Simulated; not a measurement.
## N_i (void) in Al2O3 (R-3c), charge 0

One charge state (0) of a interstitial in Al2O3 (R-3c), run in a cell of 80 host atoms with 1 N put in.

Calculated with an electronic-structure code; plane-wave PAW DFT, PBEsol; relaxation and single points of a defect supercell.

## 1. Starting point

The cell holds 81 atoms: 32 Al, 48 O and 1 N. Cell: a = 10.278 Å, b = 10.278 Å, c = 10.278 Å, α = 55.3°, β = 55.3°, γ = 55.3°. It derives from Al2O3 (space group R-3c). Nearest the centre at fractional (0.495, 0.496, 0.009): N81 at 0.00 Å, Al63 at 1.93 Å, Al12 at 1.93 Å, O47 at 1.93 Å, O10 at 1.93 Å, O59 at 1.98 Å, O28 at 1.98 Å, O75 at 2.04 Å.

As a file:

```xyz
81
Lattice="4.7733 2.7559 8.6752 -4.7733 2.7559 8.6752 0.0000 -5.5117 8.6752" Properties=species:S:1:pos:R:3 pbc="T T T"
Al    0.0000    0.0000    8.4317
Al    0.0000    0.0000   11.0876
Al    0.0000    0.0000    1.9253
Al    0.0000    0.0000    4.5811
O     0.9268   -1.3779    5.4220
O     1.6567    0.1137    7.5908
O    -1.6567   -0.1137    5.4220
O     0.7299    1.4916    5.4220
O    -0.7299   -1.4916    7.5908
O    -0.9268    1.3779    7.5908
Al    0.0000   -2.7559   12.7694
Al    0.0000   -2.7559   15.4252
Al    0.0000   -2.7559    6.2629
Al    0.0000   -2.7559    8.9188
O     0.9268   -4.1338    9.7597
O     1.6567   -2.6422   11.9285
O    -1.6567   -2.8696    9.7597
O     0.7299   -1.2642    9.7597
O    -0.7299   -4.2475   11.9285
O    -0.9268   -1.3779   11.9285
Al   -2.3867    1.3779   12.7694
Al   -2.3867    1.3779   15.4252
Al   -2.3867    1.3779    6.2629
Al   -2.3867    1.3779    8.9188
O    -1.4598    0.0000    9.7597
O    -0.7299    1.4916   11.9285
O    -4.0434    1.2642    9.7597
O    -1.6567    2.8696    9.7597
O    -3.1166   -0.1137   11.9285
O    -3.3135    2.7559   11.9285
Al   -2.3867   -1.3779   17.1070
Al   -2.3867   -1.3779   19.7628
Al   -2.3867   -1.3779   10.6005
Al   -2.3867   -1.3779   13.2564
O    -1.4598   -2.7559   14.0973
O    -0.7299   -1.2642   16.2661
O    -4.0434   -1.4916   14.0973
O    -1.6567    0.1137   14.0973
O    -3.1166   -2.8696   16.2661
O    -3.3135    0.0000   16.2661
Al    2.3867    1.3779   12.7694
Al    2.3867    1.3779   15.4252
Al    2.3867    1.3779    6.2629
Al    2.3867    1.3779    8.9188
O     3.3135    0.0000    9.7597
O     4.0434    1.4916   11.9285
O     0.7299    1.2642    9.7597
O     3.1166    2.8696    9.7597
O     1.6567   -0.1137   11.9285
O     1.4598    2.7559   11.9285
Al    2.3867   -1.3779   17.1070
Al    2.3867   -1.3779   19.7628
Al    2.3867   -1.3779   10.6005
Al    2.3867   -1.3779   13.2564
O     3.3135   -2.7559   14.0973
O     4.0434   -1.2642   16.2661
O     0.7299   -1.4916   14.0973
O     3.1166    0.1137   14.0973
O     1.6567   -2.8696   16.2661
O     1.4598    0.0000   16.2661
Al    0.0000    2.7559   17.1070
Al    0.0000    2.7559   19.7628
Al    0.0000    2.7559   10.6005
Al    0.0000    2.7559   13.2564
O     0.9268    1.3779   14.0973
O     1.6567    2.8696   16.2661
O    -1.6567    2.6422   14.0973
O     0.7299    4.2475   14.0973
O    -0.7299    1.2642   16.2661
O    -0.9268    4.1338   16.2661
Al    0.0000    0.0000   21.4446
Al    0.0000    0.0000   24.1004
Al    0.0000    0.0000   14.9382
Al    0.0000    0.0000   17.5940
O     0.9268   -1.3779   18.4349
O     1.6567    0.1137   20.6037
O    -1.6567   -0.1137   18.4349
O     0.7299    1.4916   18.4349
O    -0.7299   -1.4916   20.6037
O    -0.9268    1.3779   20.6037
N    -0.0052    2.6795    8.6753
```

The host's dielectric constants go in as inputs: (3.29, 3.29, 3.26) for the electrons alone, (9.66, 9.66, 11.75) with the ions, from a response run on this crystal (DFPT, PBEsol) at that run's own cell.

The cell's shortest repeat is 9.5 Å.

Spin is on, and the cell's moment is fixed at 1 μB.

## 2. Geometry, PBEsol

Each atom starts 0.05 Å or so off its site in a random direction. Forces are taken at one point at (¼, ¼, ¼). The electron count is odd, so at least one spin is unpaired; this run locks the moment at 1 μB.

q0_M1.relax/input.yaml reads:

```yaml
crystal:
  lattice:
    - [2.38665266, 1.37793456, 4.33762254]
    - [-2.38665266, 1.37793456, 4.33762254]
    - [0.0, -2.75586912, 4.33762254]
  atoms:
    - { symbol: Al, position: [0.6479532, 0.6479532, 0.6479532] }
    - { symbol: Al, position: [0.8520468, 0.8520468, 0.8520468] }
    - { symbol: Al, position: [0.1479532, 0.1479532, 0.1479532] }
    - { symbol: Al, position: [0.3520468, 0.3520468, 0.3520468] }
    - { symbol: O, position: [0.44416831, 0.05583169, 0.75] }
    - { symbol: O, position: [0.94416831, 0.25, 0.55583169] }
    - { symbol: O, position: [0.05583169, 0.75, 0.44416831] }
    - { symbol: O, position: [0.75, 0.44416831, 0.05583169] }
    - { symbol: O, position: [0.25, 0.55583169, 0.94416831] }
    - { symbol: O, position: [0.55583169, 0.94416831, 0.25] }
  supercell: [2, 2, 2]
  defects:
    - { interstitial: { symbol: "N", position: [0.494839, 0.495925, 0.009237] } }
basis:
  ecutwfc: 420
  xc_grid: 2
hamiltonian:
  xc: pbesol
  pseudopotentials: { kind: paw, paw: { folder: soft_1 }, xc_functional: pbe }
kpoints:
  mp_grid: { grid: [1, 1, 1], shift: [0.25, 0.25, 0.25] }
magnetization:
  spin_polarized: true
  initial_magnetization: 1
  spin_locking: { lock_magnetization: hard }
scf:
  occupations: { method: fixed }
  max_iter: 60
output:
  forces: true
  charged_corrections: { epsilon: [3.29, 3.29, 3.26], static_epsilon: [9.66, 9.66, 11.75] }
relax:
  f_tol: 0.02
  max_steps: 80
  random_displacement: { amplitude: 0.05, seed: 6856 }
checkpoint:
  write: "../q0_M1.relax.run"
  compress: false
  write_wavefunctions: true
  write_every: 100000
```

Launch:

```
$ dft run input.yaml --threads 4 --pin off --max-ram 7536MiB --backend cpu --events-out ev --progress --plain --runs-dir out
```

Numbers of over 12 decimals in the logs are rounded to 6 here.

What it wrote:

```text
[... repeated set-up lines and file paths are left out, and long positions are rounded to six places ...]
Engine: dft, aarch64-unknown-linux-gnu
Pseudopotentials: kind: paw
Pseudopotential: Al, paw, valence charge 3, recommended cutoff 420 eV (normal), soft_1/Al.paw
Pseudopotential: O, paw, valence charge 6, recommended cutoff 420 eV (normal), soft_1/O.paw
Pseudopotential: N, paw, valence charge 5, recommended cutoff 420 eV (normal), soft_1/N.paw
Functional definition: PBEsol
  exchange = pbesol_x
  correlation = pbesol_c
Crystal: 81 atoms, lattice volume = 684.717 Å³
Basis set: ecut = 420 eV, 13355 PW (Γ), exchange–correlation on 144×144×144 points (8 copies of the dense FFT grid, shifted against one another)
Bands: 276, of which v1, the nominal top of the filled ones, is band 195 counted from 1 (194 counted from 0)
Symmetry: 1 space group operations
k-points: 1
Non-local potential: Al, projectors of the file, l = 0: 2, l = 1: 2, l = 2: 1
Non-local potential: O, projectors of the file, l = 0: 2, l = 1: 2, l = 2: 1
Non-local potential: N, projectors of the file, l = 0: 2, l = 1: 2, l = 2: 1
PAW form: soft (Blöchl's): semilocal exchange-correlation on the pseudo side does not see the compensation charge
PAW frozen core: Al, regenerated for the run's functional, and the local potential with it (the file was generated under x = pbe(κ = 0.804, μ = 0.219515), c = pbe(β = 0.066725))
PAW frozen core: O, regenerated for the run's functional, and the local potential with it (the file was generated under x = pbe(κ = 0.804, μ = 0.219515), c = pbe(β = 0.066725))
PAW frozen core: N, regenerated for the run's functional, and the local potential with it (the file was generated under x = pbe(κ = 0.804, μ = 0.219515), c = pbe(β = 0.066725))
PAW one-centre angular grid: Al, 110 points (default); XC on 64 Gauss nodes
PAW one-centre angular grid: O, 110 points (default); XC on 64 Gauss nodes
PAW one-centre angular grid: N, 110 points (default); XC on 64 Gauss nodes
Initial density: superposition of atomic densities (chi_scale 0.1, normalization cell, long waves kept (reshape's long-wave potential 0.08 eV rms))
Starting moments: Σ|m| = 1 μB on 81 of 81 sites
Initial wavefunctions: pseudopotential atomic-orbital guess
Functional: x = pbesol(κ = 0.804, μ = 0.123457), c = pbesol(β = 0.046)
SCF iter   1: F=—  HF=-44222.849384 eV  |F-HF|=—  |Δ(HF+E_count)|=         —  Δρ=6.16e-2 (↑6.16e-2 ↓5.99e-2)  dr2=9.26e1  dr2_m=6.52e-1  M=1.000 μB ∫|m|=1.027 μB  β_m=0.30  ethr=3.10e-3  ⟨swp⟩=4.0  Hψ=1660  notcnv=0  defer=158
preconditioner: auto → Resta (q_TF=auto, 2.483 Å⁻¹)  ε∞=3.3  [insulator: Δε(μ)=0.381 eV  Ē_g=18.273 eV  n_scr=174 (ndim 8)  ℏωp=28.0 eV  f_vac=0.000  ε∞_Penn≈3.3]
spin=Collinear: Resta preconditioning applied to the charge; magnetization (m = ρ↑ − ρ↓) channel mixes plain (no charge-response kernel on spin).
SCF iter   2: F=—  HF=-44203.132303 eV  |F-HF|=—  |Δ(HF+E_count)|=    1.97e1  Δρ=3.14e-2 (↑3.14e-2 ↓3.03e-2)  dr2=2.39e1  dr2_m=3.50e-1  M=1.000 μB ∫|m|=1.029 μB  β_m=0.44  ethr=3.10e-3  ⟨swp⟩=2.0  Hψ=927  notcnv=0  defer=158
SCF iter   3: F=—  HF=-44196.770395 eV  |F-HF|=—  |Δ(HF+E_count)|=    6.36e0  Δρ=1.28e-2 (↑1.28e-2 ↓1.27e-2)  dr2=2.09e0  dr2_m=6.25e-2  M=1.000 μB ∫|m|=1.073 μB  β_m=0.68  ethr=3.10e-3  ⟨swp⟩=2.5  Hψ=827  notcnv=0  defer=159
SCF iter   4: F=—  HF=-44196.442793 eV  |F-HF|=—  |Δ(HF+E_count)|=   3.28e-1  Δρ=4.80e-3 (↑4.80e-3 ↓4.16e-3)  dr2=3.43e-1  dr2_m=5.51e-3  M=1.000 μB ∫|m|=1.084 μB  β_m=0.56  ethr=5.36e-4  ⟨swp⟩=2.0  Hψ=865  notcnv=0  defer=159
SCF iter   5: F=—  HF=-44196.395972 eV  |F-HF|=—  |Δ(HF+E_count)|=   4.68e-2  Δρ=1.36e-3 (↑1.36e-3 ↓1.08e-3)  dr2=2.25e-2  dr2_m=5.40e-4  M=1.000 μB ∫|m|=1.106 μB  β_m=0.56  ethr=8.83e-5  ⟨swp⟩=3.0  Hψ=792  notcnv=0  defer=159
SCF iter   6: F=—  HF=-44196.397842 eV  |F-HF|=—  |Δ(HF+E_count)|=   1.87e-3  Δρ=4.04e-4 (↑4.04e-4 ↓3.88e-4)  dr2=2.12e-3  dr2_m=1.54e-4  M=1.000 μB ∫|m|=1.106 μB  β_m=0.66  ethr=5.79e-6  ⟨swp⟩=2.0  Hψ=694  notcnv=0  defer=159
SCF iter   7: F=—  HF=-44196.399883 eV  |F-HF|=—  |Δ(HF+E_count)|=   2.04e-3  Δρ=2.34e-4 (↑2.14e-4 ↓2.34e-4)  dr2=5.46e-4  dr2_m=1.49e-4  M=1.000 μB ∫|m|=1.113 μB  β_m=0.67  ethr=5.44e-7  ⟨swp⟩=2.0  Hψ=895  notcnv=0  defer=159
SCF iter   8: F=—  HF=-44196.400165 eV  |F-HF|=—  |Δ(HF+E_count)|=   2.82e-4  Δρ=1.94e-4 (↑1.91e-4 ↓1.94e-4)  dr2=5.33e-5  dr2_m=2.19e-4  M=1.000 μB ∫|m|=1.121 μB  β_m=0.83  ethr=1.40e-7  ⟨swp⟩=2.0  Hψ=788  notcnv=0  defer=159
SCF iter   9: F=—  HF=-44196.400471 eV  |F-HF|=—  |Δ(HF+E_count)|=   3.06e-4  Δρ=2.54e-4 (↑2.54e-4 ↓2.20e-4)  dr2=9.96e-6  dr2_m=3.50e-4  M=1.000 μB ∫|m|=1.134 μB  β_m=0.83  ethr=2.57e-9  ⟨swp⟩=5.0  Hψ=1635  notcnv=0
SCF iter  10: F=-44196.403161 eV  HF=-44196.402499 eV  |F-HF|=6.62e-4  |Δ(HF+E_count)|=   2.03e-3  Δρ=4.71e-4 (↑4.71e-4 ↓4.16e-4)  dr2=1.32e-4  dr2_m=1.18e-3  M=1.000 μB ∫|m|=1.199 μB  β_m=0.92  ethr=2.56e-9  ⟨swp⟩=6.0  Hψ=2169  notcnv=0  recentre
SCF iter  11: F=-44196.404649 eV  HF=-44196.403689 eV  |F-HF|=9.60e-4  |Δ(HF+E_count)|=   1.19e-3  Δρ=5.35e-4 (↑5.35e-4 ↓4.83e-4)  dr2=6.60e-5  dr2_m=1.59e-3  M=1.000 μB ∫|m|=1.228 μB  β_m=0.56  ethr=2.56e-9  ⟨swp⟩=4.0  Hψ=1084  notcnv=0  defer=159
SCF iter  12: F=-44196.411616 eV  HF=-44196.410019 eV  |F-HF|=1.60e-3  |Δ(HF+E_count)|=   6.33e-3  Δρ=7.56e-4 (↑7.56e-4 ↓7.17e-4)  dr2=5.63e-4  dr2_m=3.01e-3  M=1.000 μB ∫|m|=1.352 μB  β_m=0.90  ethr=2.56e-9  ⟨swp⟩=4.5  Hψ=1474  notcnv=0  defer=159
SCF iter  13: F=-44196.400238 eV  HF=-44196.400127 eV  |F-HF|=1.10e-4  |Δ(HF+E_count)|=   9.89e-3  Δρ=1.90e-4 (↑1.90e-4 ↓1.68e-4)  dr2=1.61e-5  dr2_m=1.96e-4  M=1.000 μB ∫|m|=1.119 μB  β_m=0.68  ethr=2.56e-9  ⟨swp⟩=5.0  Hψ=1767  notcnv=0  defer=159  recentre
SCF iter  14: F=-44196.416310 eV  HF=-44196.426985 eV  |F-HF|=1.07e-2  |Δ(HF+E_count)|=   2.69e-2  Δρ=1.68e-3 (↑1.53e-3 ↓1.68e-3)  dr2=2.15e-2  dr2_m=2.93e-3  M=1.000 μB ∫|m|=1.593 μB  β_m=0.73  ethr=2.56e-9  ⟨swp⟩=7.0  Hψ=2420  notcnv=0
SCF iter  15: F=-44196.383876 eV  HF=-44196.397494 eV  |F-HF|=1.36e-2  |Δ(HF+E_count)|=   2.95e-2  Δρ=3.00e-3 (↑3.00e-3 ↓2.41e-3)  dr2=4.64e-2  dr2_m=1.75e-2  M=1.000 μB ∫|m|=1.875 μB  β_m=0.99  ethr=2.56e-9  ⟨swp⟩=5.0  Hψ=2037  notcnv=0  defer=159  recentre
SCF iter  16: F=-44196.406361 eV  HF=-44196.405264 eV  |F-HF|=1.10e-3  |Δ(HF+E_count)|=   7.77e-3  Δρ=5.64e-4 (↑5.35e-4 ↓5.64e-4)  dr2=9.89e-5  dr2_m=1.85e-3  M=1.000 μB ∫|m|=1.261 μB  β_m=0.99  ethr=2.56e-9  ⟨swp⟩=6.0  Hψ=1869  notcnv=0  defer=159  recentre
[...]
relax step   8: F+E_penalty+E_count = -44201.69697975 eV  Δ(F+E_penalty+E_count) = -4.606e-1 eV  max|allowed force component| = 5.687e-1 eV/Å  Δτ_max = 0.2000 Å  (6 SCF iters, dr2 threshold 1.00e-4 eV, accepted)
relax step   9: F+E_penalty+E_count = -44201.75878295 eV  Δ(F+E_penalty+E_count) = -6.180e-2 eV  max|allowed force component| = 5.997e-1 eV/Å  Δτ_max = 0.2000 Å  (7 SCF iters, dr2 threshold 2.03e-5 eV, accepted)
relax step  10: F+E_penalty+E_count = -44201.88817060 eV  Δ(F+E_penalty+E_count) = -1.294e-1 eV  max|allowed force component| = 6.061e-1 eV/Å  Δτ_max = 0.2000 Å  (7 SCF iters, dr2 threshold 2.26e-5 eV, accepted)
relax step  11: F+E_penalty+E_count = -44201.95615954 eV  Δ(F+E_penalty+E_count) = -6.799e-2 eV  max|allowed force component| = 7.614e-1 eV/Å  Δτ_max = 0.1706 Å  (6 SCF iters, dr2 threshold 1.00e-4 eV, accepted)
relax step  12: F+E_penalty+E_count = -44202.11923822 eV  Δ(F+E_penalty+E_count) = -1.631e-1 eV  max|allowed force component| = 7.646e-1 eV/Å  Δτ_max = 0.2000 Å  (7 SCF iters, dr2 threshold 1.00e-4 eV, accepted)
relax step  13: F+E_penalty+E_count = -44202.14327944 eV  Δ(F+E_penalty+E_count) = -2.404e-2 eV  max|allowed force component| = 5.093e-1 eV/Å  Δτ_max = 0.0502 Å  (5 SCF iters, dr2 threshold 1.00e-4 eV, accepted)
relax step  14: F+E_penalty+E_count = -44202.18837107 eV  Δ(F+E_penalty+E_count) = -4.509e-2 eV  max|allowed force component| = 2.298e-1 eV/Å  Δτ_max = 0.1742 Å  (6 SCF iters, dr2 threshold 1.00e-4 eV, accepted)
relax step  15: F+E_penalty+E_count = -44202.20013482 eV  Δ(F+E_penalty+E_count) = -1.176e-2 eV  max|allowed force component| = 6.895e-2 eV/Å  Δτ_max = 0.0345 Å  (5 SCF iters, dr2 threshold 1.08e-5 eV, accepted)
relax step  16: F+E_penalty+E_count = -44202.20203774 eV  Δ(F+E_penalty+E_count) = -1.903e-3 eV  max|allowed force component| = 2.292e-2 eV/Å  Δτ_max = 0.0269 Å  (7 SCF iters, dr2 threshold 4.28e-7 eV, accepted)
SCF iter   1: F=—  HF=-44202.201626 eV  |F-HF|=—  |Δ(HF+E_count)|=         —  Δρ=2.68e-4 (↑2.41e-4 ↓2.68e-4)  dr2=4.61e-4  dr2_m=2.06e-4  M=1.000 μB ∫|m|=1.068 μB  β_m=0.30  ethr=1.27e-6  ⟨swp⟩=4.5  Hψ=1080  notcnv=0  defer=159
SCF iter   2: F=—  HF=-44202.201631 eV  |F-HF|=—  |Δ(HF+E_count)|=   4.26e-6  Δρ=1.81e-4 (↑1.72e-4 ↓1.81e-4)  dr2=2.10e-4  dr2_m=1.04e-4  M=1.000 μB ∫|m|=1.068 μB  β_m=0.62  ethr=1.18e-7  ⟨swp⟩=2.0  Hψ=910  notcnv=0  defer=152
SCF iter   3: F=—  HF=-44202.201665 eV  |F-HF|=—  |Δ(HF+E_count)|=   3.38e-5  Δρ=2.30e-5 (↑2.14e-5 ↓2.30e-5)  dr2=5.23e-6  dr2_m=8.21e-7  M=1.000 μB ∫|m|=1.068 μB  β_m=0.65  ethr=5.39e-8  ⟨swp⟩=2.0  Hψ=790  notcnv=0  defer=152
SCF iter   4: F=—  HF=-44202.202140 eV  |F-HF|=—  |Δ(HF+E_count)|=   4.76e-4  Δρ=1.05e-5 (↑7.61e-6 ↓1.05e-5)  dr2=8.68e-7  dr2_m=1.38e-7  M=1.000 μB ∫|m|=1.068 μB  β_m=0.72  ethr=1.35e-9  ⟨swp⟩=2.0  Hψ=789  notcnv=0  defer=152
iter 5 did not close the SCF: its close was put off for a magnetic moment that had not settled (scf_convergence_deferred on its scf_iter line)
SCF iter   5: F=-44202.202140 eV  HF=-44202.202140 eV  |F-HF|=1.17e-8  |Δ(HF+E_count)|=   3.71e-8  Δρ=2.96e-6 (↑2.50e-6 ↓2.96e-6)  dr2=8.44e-8  dr2_m=1.63e-8  M=1.000 μB ∫|m|=1.068 μB  β_m=0.74  ethr=2.57e-11  ⟨swp⟩=2.0  Hψ=1738  notcnv=0
SCF iter   6: F=-44202.202140 eV  HF=-44202.202140 eV  |F-HF|=4.03e-9  |Δ(HF+E_count)|=   8.80e-9  Δρ=7.91e-7 (↑7.65e-7 ↓7.91e-7)  dr2=9.45e-9  dr2_m=8.41e-10  M=1.000 μB ∫|m|=1.068 μB  ethr=2.17e-11  ⟨swp⟩=2.0  Hψ=1609  notcnv=0
SCF 17 converged in 6 iterations: F = -44202.202140 eV  dr2 = 9.45e-9
relax step  17: F+E_penalty+E_count = -44202.20214043 eV  Δ(F+E_penalty+E_count) = -1.027e-4 eV  max|allowed force component| = 2.713e-3 eV/Å  Δτ_max = 0.0049 Å  (6 SCF iters, accepted)
NSCF: frozen V_eff on 1 k-points
the band table was solved once a step of the walk had ended and its energy, with any forces and stress, was formed, with the checks that follow a solve (2840 applications of the Hamiltonian). They found nothing against the state; [...]
SCF converged after 6 iterations
Stability checked in part: among states of this total moment the steps that led to this state did not find it unstable. No probe was made; neither looks for a lower state of another moment (fixed_total_moment; see scf.lower_state_search)
Magnetization: 1.0000 μB (195.0000 up, 194.0000 down)
Absolute magnetization: 1.0704 μB (∫|ρ↑−ρ↓|, with the PAW one-centre terms)
Spin contamination: 0.0021 ħ² per cell (⟨S²⟩ above its minimum at these occupations)
Per-site moments (μB) at R_I (Å): [(0.00467445, 0.737854), (0.000209615, 0.732998), (0.000382778, 0.754799), [... 78 left out ...]
Free energy (F): -44202.202140 eV
Harris-Foulkes:  -44202.202140 eV  (|F-HF|=4.03e-9)
Internal energy: -44202.202140 eV  (E = F + TS)
E sigma→0 (E₀):  -44202.202140 eV
Fermi energy:    9.356303 (↑ 9.356303, ↓ 9.162125) eV
--- Per-component energies (eV) ---
  E_band       = 494.977959
  E_kinetic    = 9241.525316
  E_local      = -15857.427959  (includes V_loc(G=0)·N_el)
  E_nonlocal   = 2869.512050
  E_hartree    = 5993.274594
  E_xc         = -4743.078771
  E_vxc        = -5494.603078  (∫ρ·V_xc dr)
  E_paw        = -22306.107319  (= ΣΔE_a)
  E_vpaw       = -2250.616793  (= ΣTr[D̂ρ^β])
  E_aug_tail   = 0.038863  (compensation charges beyond the density's cutoff)
  E_ewald      = -19402.273282
  E_core_change = 2.334369  (= ΣΔE_core)
  E_smearing   = -0.000000  (= −TS)
  E_closure    = 0.000000  (closes the sum)
  Σ components = -44202.202140   (vs F -44202.202140, Δ=0.00e0)
--- Forces (eV/Å), atoms counted from 1 ---
  atom   1  Al    -0.00045363     0.00065740     0.00022036
  atom   2  Al    -0.00031522     0.00074849    -0.00061097
  [... 7 atoms left out ...]
  atom  10  O      0.00063393    -0.00065885     0.00071166
  [... 1 atom left out ...]
  atom  12  Al    -0.00094113     0.00049370    -0.00101571
  [... 15 atoms left out ...]
  atom  28  O     -0.00011188     0.00071762     0.00039108
  [... 7 atoms left out ...]
  atom  36  O     -0.00015206     0.00025597     0.00017405
  [... 10 atoms left out ...]
  atom  47  O      0.00027548    -0.00000165    -0.00019173
  [... 11 atoms left out ...]
  atom  59  O      0.00001143     0.00016406     0.00102135
  [... 3 atoms left out ...]
  atom  63  Al    -0.00191616     0.00134346     0.00046823
  [... 11 atoms left out ...]
  atom  75  O      0.00013848    -0.00043236     0.00008131
  [... 5 atoms left out ...]
  atom  81  N      0.00206394    -0.00271368    -0.00058049
  max |Σ_I F_I| component: 5.04e-5 eV/Å
--- Band table (eV) ---
  k-point 0 ↑: bands = ["-13.9456", "-11.4248", "-10.9224", "-10.5479", [... 268 left out ...] "20.6742", "20.7239", "20.7340", "20.7955"]
  k-point 0 ↓: bands = ["-13.6054", "-11.4200", "-10.9185", "-10.5451", [... 268 left out ...] "20.6852", "20.7339", "20.7401", "20.8033"]
--- Relaxed structure (17 steps of the walk, 17 accepted, 0 SCFs on fresh bases) ---
  F+E_penalty+E_count = -44202.20214043 eV   max|allowed force component| = 2.713e-3 eV/Å
  atoms:
    - { symbol: Al, position: [0.312932, 0.314534, 0.338955] }
    - { symbol: Al, position: [0.415059, 0.438634, 0.437884] }
    [... 7 atoms left out ...]
    - { symbol: O, position: [0.282611, 0.468473, 0.128695] }
    [... 1 atom left out ...]
    - { symbol: Al, position: [0.427856, 0.425576, 0.925933] }
    [... 15 atoms left out ...]
    - { symbol: O, position: [0.374278, 0.728963, 0.023149] }
    [... 7 atoms left out ...]
    - { symbol: O, position: [0.473421, 0.625046, 0.776760] }
    [... 10 atoms left out ...]
    - { symbol: O, position: [0.499344, 0.338986, 0.295319] }
    [... 11 atoms left out ...]
    - { symbol: O, position: [0.633412, 0.269055, 0.953881] }
    [... 3 atoms left out ...]
    - { symbol: Al, position: [0.582467, 0.601182, 0.046403] }
    [... 11 atoms left out ...]
    - { symbol: O, position: [0.733629, 0.539313, 0.855171] }
    [... 5 atoms left out ...]
    - { symbol: N, position: [0.584503, 0.391857, 0.129315] }
```

Wall time 5.9 min (4 threads of Arm Neoverse V1, shared host); peak memory 2.3 GiB; 23 min of CPU time.

Step by step:

```csv
step,energy less that of the first step (eV),largest force component (eV/Å)
1,0.0000,4.6579
2,-2.7333,2.3274
3,-3.8353,1.3968
4,-4.0789,0.7045
5,-4.2599,1.2763
6,-4.6348,1.9446
7,-4.8146,2.2693
8,-5.2752,0.5687
9,-5.3370,0.5997
10,-5.4664,0.6061
11,-5.5344,0.7614
12,-5.6974,0.7646
13,-5.7215,0.5093
14,-5.7666,0.2298
15,-5.7783,0.0689
16,-5.7802,0.0229
17,-5.7803,0.0027
```

The atoms that moved most (Å, from the sites as typed, ahead of the random displacement, the mean shift of all atoms taken out):

```csv
atom,dx,dy,dz,length
N81,0.923,-0.703,0.917,1.479
O47,0.033,-0.583,0.076,0.589
Al63,-0.091,0.249,0.071,0.274
O59,0.080,0.097,-0.161,0.205
Al44,0.129,0.085,-0.122,0.197
O18,-0.049,-0.187,0.006,0.193
Al2,-0.115,-0.063,0.118,0.176
O75,-0.001,0.171,0.028,0.173
```

The largest force component ends at 0.0027 eV/Å, within the tolerance of 0.02 eV/Å. The energy fell by 5.78 eV, counted from the randomly displaced start.

Neighbours of N81 at the end:

```csv
atom,distance (Å)
O47,1.327
Al63,1.800
Al44,1.857
O75,2.336
O59,2.436
O48,2.469
O50,2.563
Al1,2.608
```

Among the atoms that came to bonding distance: O47–N81 1.33 Å (from 1.93).

(Part 1 of 2 ends here.)

[Logs are printed without paths, hosts, clocks, repeated set-up lines and the standing remarks that a program may print on its own settings, such as how far it seeks lower states.]

[Hosts, paths, dates, database ids (printed as entryN), source tags and the programs' standing remarks are cut or masked in the printed files.]

[A defect's name tells the site on which it was built; relaxed atoms can leave that site.]

[For some hosts the program warned that the k-mesh of the response run may be too coarse for force constants and the static dielectric constant; such warnings are not shown here.]
